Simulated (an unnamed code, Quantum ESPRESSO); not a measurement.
# KBr (Pm-3m): converging a phonon run, part 5 of 5

Wanted: convergence of the phonon frequencies of KBr (Pm-3m).

Quantum ESPRESSO 7.5; DFT LDA, scalar-relativistic, plane waves, PseudoDojo norm-conserving pseudopotentials.

So far. Step 26 (Zone-centre response, tr2_ph 1e-20): The highest optical mode without the LO-TO term lies at 106.1 cm⁻¹, +0.0 from the run before; 27 response iterations. Step 27 (The series together: tr2_ph): The loosest runs are far off; in its optical modes the run next to the reference lies 0.01 cm⁻¹ from it.

## 28. Cross-check with the unnamed code

A second program on the same cell, potentials, cutoff and meshes tests the implementation of the phonon response, not its convergence. Its field response is summed in its own way. Its k mesh is centred on Γ.

This step: DFT LDA, scalar-relativistic, plane waves, PseudoDojo norm-conserving pseudopotentials (unnamed code).

File input.yaml:

```yaml
crystal:
  lattice:
    - [3.8273259967, 0.0, 0.0]
    - [0.0, 3.8273259967, 0.0]
    - [0.0, 0.0, 3.8273259967]
  atoms:
    - { symbol: K, position: [0.0, 0.0, 0.0] }
    - { symbol: Br, position: [0.5, 0.5, 0.5] }
kpoints:
  mp_grid: { grid: [6, 6, 6] }
hamiltonian:
  xc: lda
  pseudopotentials: { kind: nc, accuracy: standard }
scf:
  occupations: { method: fixed }
output:
  eigenvalues: true
basis:
  ecutwfc: 979.61
phonons:
  method: dfpt
  dielectric: true
  rigid_motions: translations
```

Run with:

```
dft run input.yaml --threads 4 --pin off --max-ram 8192MiB --backend cpu --events-out ev --progress --plain --runs-dir out
```

The program printed:

```text
Engine: dft, aarch64-unknown-linux-gnu
Pseudopotentials: kind: nc
Pseudopotential: K, nc, valence charge 9, recommended cutoff 979.609905 eV (normal), K.nc.paw (PseudoDojo's, or run here from an input of PseudoDojo's; its table is named by hamiltonian.pseudopotentials.accuracy)
Pseudopotential: Br, nc, valence charge 7, recommended cutoff 598.650497 eV (normal), Br.nc.paw (PseudoDojo's, or run here from an input of PseudoDojo's; its table is named by hamiltonian.pseudopotentials.accuracy)
Functional definition: SPW92
  exchange = slater_x
  correlation = pw_c
Crystal: 2 atoms, lattice volume = 56.064 Å³
Basis set: ecut = 979.61 eV, 3887 PW (Γ), exchange–correlation on 80×80×80 points (8 copies of the dense FFT grid, shifted against one another)
Bands: 12, of which v1, the nominal top of the filled ones, is band 8 counted from 1 (7 counted from 0)
Symmetry: 48 space group operations
k-points: 40 of 216 (irreducible under 8 space group operations, time reversal used)
Non-local potential: K, projectors of the file, l = 0: 2, l = 1: 2, l = 2: 2
Non-local potential: Br, projectors of the file, l = 0: 2, l = 1: 2, l = 2: 2
Initial density: superposition of atomic densities (chi_scale 0.1, normalization cell, long waves kept (reshape's long-wave potential 0.00 eV rms))
Initial wavefunctions: pseudopotential atomic-orbital guess
Functional: x = slater, c = lda
SCF iter   1: F=—  HF=-1247.826822 eV  |F-HF|=—  |Δ(HF+E_count)|=         —  Δρ=4.12e-2  dr2=1.58e0  ethr=3.10e-3  ⟨swp⟩=6.4  Hψ=3136  notcnv=0  defer=68
preconditioner: auto → none  [insulator: Δε(μ)=2.941 eV  Ē_g=14.651 eV  n_scr=6 (ndim 8)  ℏωp=18.6 eV  f_vac=0.000  ε∞_Penn≈2.6]
SCF iter   2: F=—  HF=-1247.142075 eV  |F-HF|=—  |Δ(HF+E_count)|=   6.85e-1  Δρ=8.89e-3  dr2=5.06e-2  ethr=3.10e-3  ⟨swp⟩=3.7  Hψ=1466  notcnv=0  defer=66
SCF iter   3: F=—  HF=-1247.128971 eV  |F-HF|=—  |Δ(HF+E_count)|=   1.31e-2  Δρ=3.88e-3  dr2=6.32e-3  ethr=3.16e-4  ⟨swp⟩=2.0  Hψ=679  notcnv=0  defer=72
SCF iter   4: F=—  HF=-1247.128396 eV  |F-HF|=—  |Δ(HF+E_count)|=   5.75e-4  Δρ=7.42e-4  dr2=2.10e-4  ethr=3.95e-5  ⟨swp⟩=4.0  Hψ=857  notcnv=0  defer=74
SCF iter   5: F=—  HF=-1247.128435 eV  |F-HF|=—  |Δ(HF+E_count)|=   3.97e-5  Δρ=5.38e-5  dr2=1.46e-6  ethr=1.31e-6  ⟨swp⟩=2.6  Hψ=702  notcnv=0  defer=74
SCF iter   6: F=—  HF=-1247.128441 eV  |F-HF|=—  |Δ(HF+E_count)|=   5.79e-6  Δρ=1.15e-5  dr2=9.47e-8  ethr=9.16e-9  ⟨swp⟩=2.6  Hψ=861  notcnv=0  defer=70
SCF iter   7: F=—  HF=-1247.128441 eV  |F-HF|=—  |Δ(HF+E_count)|=   2.83e-8  Δρ=2.23e-6  dr2=2.04e-9  ethr=5.92e-10  ⟨swp⟩=2.5  Hψ=794  notcnv=0  defer=70
SCF iter   8: F=-1247.128441 eV  HF=-1247.128441 eV  |F-HF|=4.87e-11  |Δ(HF+E_count)|=  4.37e-10  Δρ=3.04e-7  dr2=6.71e-11  ethr=1.00e-12  ⟨swp⟩=14.0  Hψ=4774  notcnv=0
SCF 1 converged in 8 iterations: F = -1247.128441 eV  dr2 = 6.71e-11
DFPT response loops at Γ: preconditioner auto → none (the input reference at scf.mixing.eps_inf says where Resta's filter doesn't serve); β = 0.50; Broyden in place of MSR1
── the response to a field inside a basis, on 8×8×8 k-points: an SCF that follows is theirs, and a resumed run solves both again ──
Bands: 9, of which v1, the nominal top of the filled ones, is band 8 counted from 1 (7 counted from 0)
k-points: 20 of 512
Initial density: handed on by an earlier stage of this run
Initial wavefunctions: pseudopotential atomic-orbital guess (no wavefunctions were taken with the density)
Eigensolver: Dense (20 Hₖ)
SCF iter   1: F=—  HF=-1247.127665 eV  |F-HF|=—  |Δ(HF+E_count)|=         —  Δρ=5.78e-5  dr2=3.76e-7  ethr=1.00e-1
preconditioner: auto → none  [insulator: Δε(μ)=4.529 eV  Ē_g=13.567 eV  n_scr=6 (ndim 8)  ℏωp=18.6 eV  f_vac=0.000  ε∞_Penn≈2.9]
SCF iter   2: F=-1247.127665 eV  HF=-1247.127665 eV  |F-HF|=1.14e-7  |Δ(HF+E_count)|=   2.92e-7  Δρ=2.89e-5  dr2=6.28e-8  ethr=2.35e-9
SCF 1 converged in 2 iterations: F = -1247.127665 eV  dr2 = 6.28e-8
DFPT response loops at Γ: mixed as the last ones told, above
WARN: field response: ε∞ stands inside a basis, on 8×8×8 points; the force constants stand on the 6×6×6 k-mesh, whose period is 13.72 times the interband length at k = (0.0000, 0.0000, 0.0000), direct gap 4.356 eV, under 14: take them and everything formed from them as unconverged, and compare with a denser kpoints.mp_grid
SCF converged after 8 iterations
Free energy (F): -1247.128441 eV
Harris-Foulkes:  -1247.128441 eV  (|F-HF|=4.87e-11)
Internal energy: -1247.128441 eV  (E = F + TS)
E sigma→0 (E₀):  -1247.128441 eV
Fermi energy:    3.519378 eV
--- Per-component energies (eV) ---
  E_band       = -104.089438
  E_kinetic    = 400.347632
  E_local      = -840.915449  (includes V_loc(G=0)·N_el)
  E_nonlocal   = 179.504580
  E_hartree    = 209.367839
  E_xc         = -311.488622
  E_vxc        = -261.762022  (∫ρ·V_xc dr)
  E_ewald      = -883.944420
  E_smearing   = -0.000000  (= −TS)
  E_closure    = 0.000000  (closes the sum)
  Σ components = -1247.128441   (vs F -1247.128441, Δ=0.00e0)
--- Band table (eV; the first three rows and the last of 40) ---
  k-point 0: bands = [... 4 lower, -8.2322, 3.1968, 3.1968, 3.1968, 7.5528, 8.8431, 8.8431, 13.3146]
  k-point 1: bands = [... 4 lower, -8.1881, 2.4514, 3.1921, 3.1921, 8.2658, 9.0834, 9.6250, 13.2346]
  k-point 2: bands = [... 4 lower, -8.0865, 1.3833, 3.1809, 3.1809, 9.5094, 9.7557, 11.1735, 13.2527]
  k-point 39: bands = [... 4 lower, -8.4243, 1.5746, 1.5746, 1.5746, 11.0011, 11.0011, 11.0011, 13.3853]
--- Phonons (Γ-DFPT): 2 representative perturbations + reference, on 40 of 216 k-points (Σ response iterations 7) ---
  k mesh reduced under 8 symmetry operations, with k and −k counted as one. Each operation leaves every solved perturbation unchanged. A smaller set is not considered because the run solves the response to a homogeneous field
  ASR residual: 3.881e-4 → 0.000e0 eV/Å²; symmetrization residual: 2.572e-8 eV/Å²
  ASR residual per site (eV/Å²): 3.88e-4 1.51e-4
  Γ frequencies (cm⁻¹): 0.00 0.00 0.00 106.10 106.10 106.10
  ε∞ (high-frequency dielectric tensor):
        3.131843     0.000000     0.000000
        0.000000     3.131843    -0.000000
        0.000000    -0.000000     3.131843
  ε⁰ (static dielectric tensor: ions relaxed, cell fixed):
        7.365233     0.000000     0.000000
        0.000000     7.365233    -0.000000
        0.000000    -0.000000     7.365233
  ε⁰ − ε∞ (ionic part):
        4.233390     0.000000     0.000000
        0.000000     4.233390     0.000000
        0.000000     0.000000     4.233390
  softest optical mode at Γ: 106.10 cm⁻¹; the repairs (sum rule, projections) moved no ω² at Γ by more than (1.64 cm⁻¹)²
  Born effective charges Z* (e; rows j = field, columns β = displacement):
    site 0:
         1.19390    0.00000    0.00000
         0.00000    1.19390    0.00000
         0.00000    0.00000    1.19390
    site 1:
        -1.19390   -0.00000    0.00000
        -0.00000   -1.19390    0.00000
         0.00000    0.00000   -1.19390
  Z* charge neutrality: 8.772e-4 e pre-enforcement
  solved inside a basis spanned on kpoints, on 8×8×8 k-points, its susceptibility summed on 10×10×10: ε∞ is read to err by 7.0e-3, Z* by 1.0e-2 e (field_mesh: kpoints solves on kpoints); Z* is corrected for what the basis lacks
  optical modes at Γ without the LO–TO term, one row a degenerate level:
      ω (cm⁻¹)  modes    IR ((D/Å)²/amu)
        106.10      3             3.7580
  optical modes at Γ + LO–TO along q̂ = [1.0000, 0.0000, 0.0000]:
      ω (cm⁻¹)  modes    IR ((D/Å)²/amu)
        106.10      2             2.5053
        162.70      1             1.2527
  optical modes at Γ + LO–TO along q̂ = [0.0000, 1.0000, 0.0000]:
      ω (cm⁻¹)  modes    IR ((D/Å)²/amu)
        106.10      2             2.5053
        162.70      1             1.2527
  optical modes at Γ + LO–TO along q̂ = [0.0000, 0.0000, 1.0000]:
      ω (cm⁻¹)  modes    IR ((D/Å)²/amu)
        106.10      2             2.5053
        162.70      1             1.2527
```

Elapsed: 12 s, on 4 threads of Arm Neoverse V2, shared host; peak memory 0.65 GiB.

Numbers from this step:

```yaml
gap_on_the_k_mesh: 4.033 eV
sum_rule_residual_before_enforcement: 3.88e-4 eV/Å²
miss_of_the_charge_sum_rule: 8.77e-4 e
estimated_error_of_the_dielectric_tensor: 0.007009
estimated_error_of_the_born_charges: 0.01002 e
mean_high_frequency_dielectric_constant: 3.132
largest_born_charge_in_size_third_of_the_trace: 1.194 e
mean_static_dielectric_constant: 7.365
highest_mode_moved_by_the_lo_to_term: 162.7 cm⁻¹
```

Transverse modes. Infrared lines, with heights relative to the strongest:

```tsv
position (cm⁻¹)	label	IR intensity ((D/Å)²/amu), degenerate modes summed, relative
106	T1u	100
```

The log warns that the force constants on this k mesh are to be taken as unconverged.

## 29. The two compared: QE PseudoDojo and the unnamed code, PseudoDojo

Numbers from this step:

```
root-mean-square difference : 0.01 cm⁻¹
largest difference          : 0.01 cm⁻¹
```

Frequencies side by side, by row:

```tsv
q (reciprocal lattice)	mode	QE PseudoDojo (cm⁻¹)	unnamed code, PseudoDojo (cm⁻¹)
0 0 0	1	0	0
0 0 0	2	0	0
0 0 0	3	0	0
0 0 0	4	106.1	106.1
0 0 0	5	106.1	106.1
0 0 0	6	106.1	106.1
```

The two runs side by side. Further quantities:

```tsv
quantity	QE PseudoDojo	unnamed code, PseudoDojo
mean ε∞	3.152	3.132
largest Born charge in size (e; the first before, the second after the charge sum rule)	1.204	1.194
```

At the zone centre the largest difference (acoustic modes at Γ apart) is 0.009 % of the highest mode.

## 30. Outcome

```
space group after relaxation                                           : Pm-3m
volume per atom                                                        : 28.0 Å³
gap on the k-mesh                                                      : 4.03 eV
highest optical zone-centre mode (no LO-TO term)                       : 106.1 cm⁻¹
highest mode moved by the LO-TO term                                   : 162.8 cm⁻¹
mean high-frequency dielectric constant                                : 3.15
largest Born charge in size (third of the trace)                       : 1.20 e
mean static dielectric constant                                        : 7.42
imaginary optical modes at the zone centre (no q mesh in this session) : none
shift between the two tightest values of ecutwfc                       : 0 cm⁻¹
shift between the two tightest values of tr2_ph                        : 0.010 cm⁻¹
largest difference from the unnamed code, PseudoDojo                             : 0.01 cm⁻¹
```

What this shows: The step to the tightest tr2_ph moves no mode (acoustic ones at Γ apart) by more than 0.05 cm⁻¹, and from tr2_ph 1e-14 on these modes hold within 1 cm⁻¹ of the tightest run. Over the series in tr2_ph the highest listed mode runs from -140.8 to 119.0 cm⁻¹. The step to the tightest ecutwfc moves no mode (acoustic ones at Γ apart) by more than 0.05 cm⁻¹, and from ecutwfc 36 Ry on these modes hold within 1 cm⁻¹ of the tightest run. Over the series in ecutwfc the highest listed mode runs from 106.1 to 112.6 cm⁻¹. At the LDA level the optical modes of KBr (Pm-3m) at the zone centre (no LO-TO term) lie at 106 cm⁻¹. Along the directions run, the highest mode that the macroscopic field moves lies at 163 cm⁻¹. Lattice motion raises the mean dielectric constant from 3.152 to 7.421. Loose values of tr2_ph turn the lowest mode imaginary, an artefact that vanishes at the tightest setting. The Born charge of Br is -1.204 e against a formal charge of -1, somewhat above it. The Lyddane-Sachs-Teller relation holds: (ωLO/ωTO)² is 2.35 and ε₀/ε∞ is 2.35. QE PseudoDojo and the unnamed code, PseudoDojo agree to 0.01 cm⁻¹ (0.009 % of the highest mode compared) on all solved modes but the acoustic ones at Γ, without the LO-TO term. These are harmonic frequencies at zero temperature: anharmonic shifts and linewidths and thermal expansion are left out. The unnamed code's log warns that force constants on this k mesh are to be taken as unconverged, an error that the frequencies of both programs share. The structure comes from a database and need not be the phase that is stable at ambient conditions.

[Host names and launcher messages were left out of these logs when they were recorded.]

[Logs are printed without paths, hosts, clocks, repeated set-up lines and the standing remarks that a program may print on its own settings, such as how far it seeks lower states.]

[Hosts, paths, dates, database ids (printed as entryN), source tags and the programs' standing remarks are cut or masked in the printed files.]
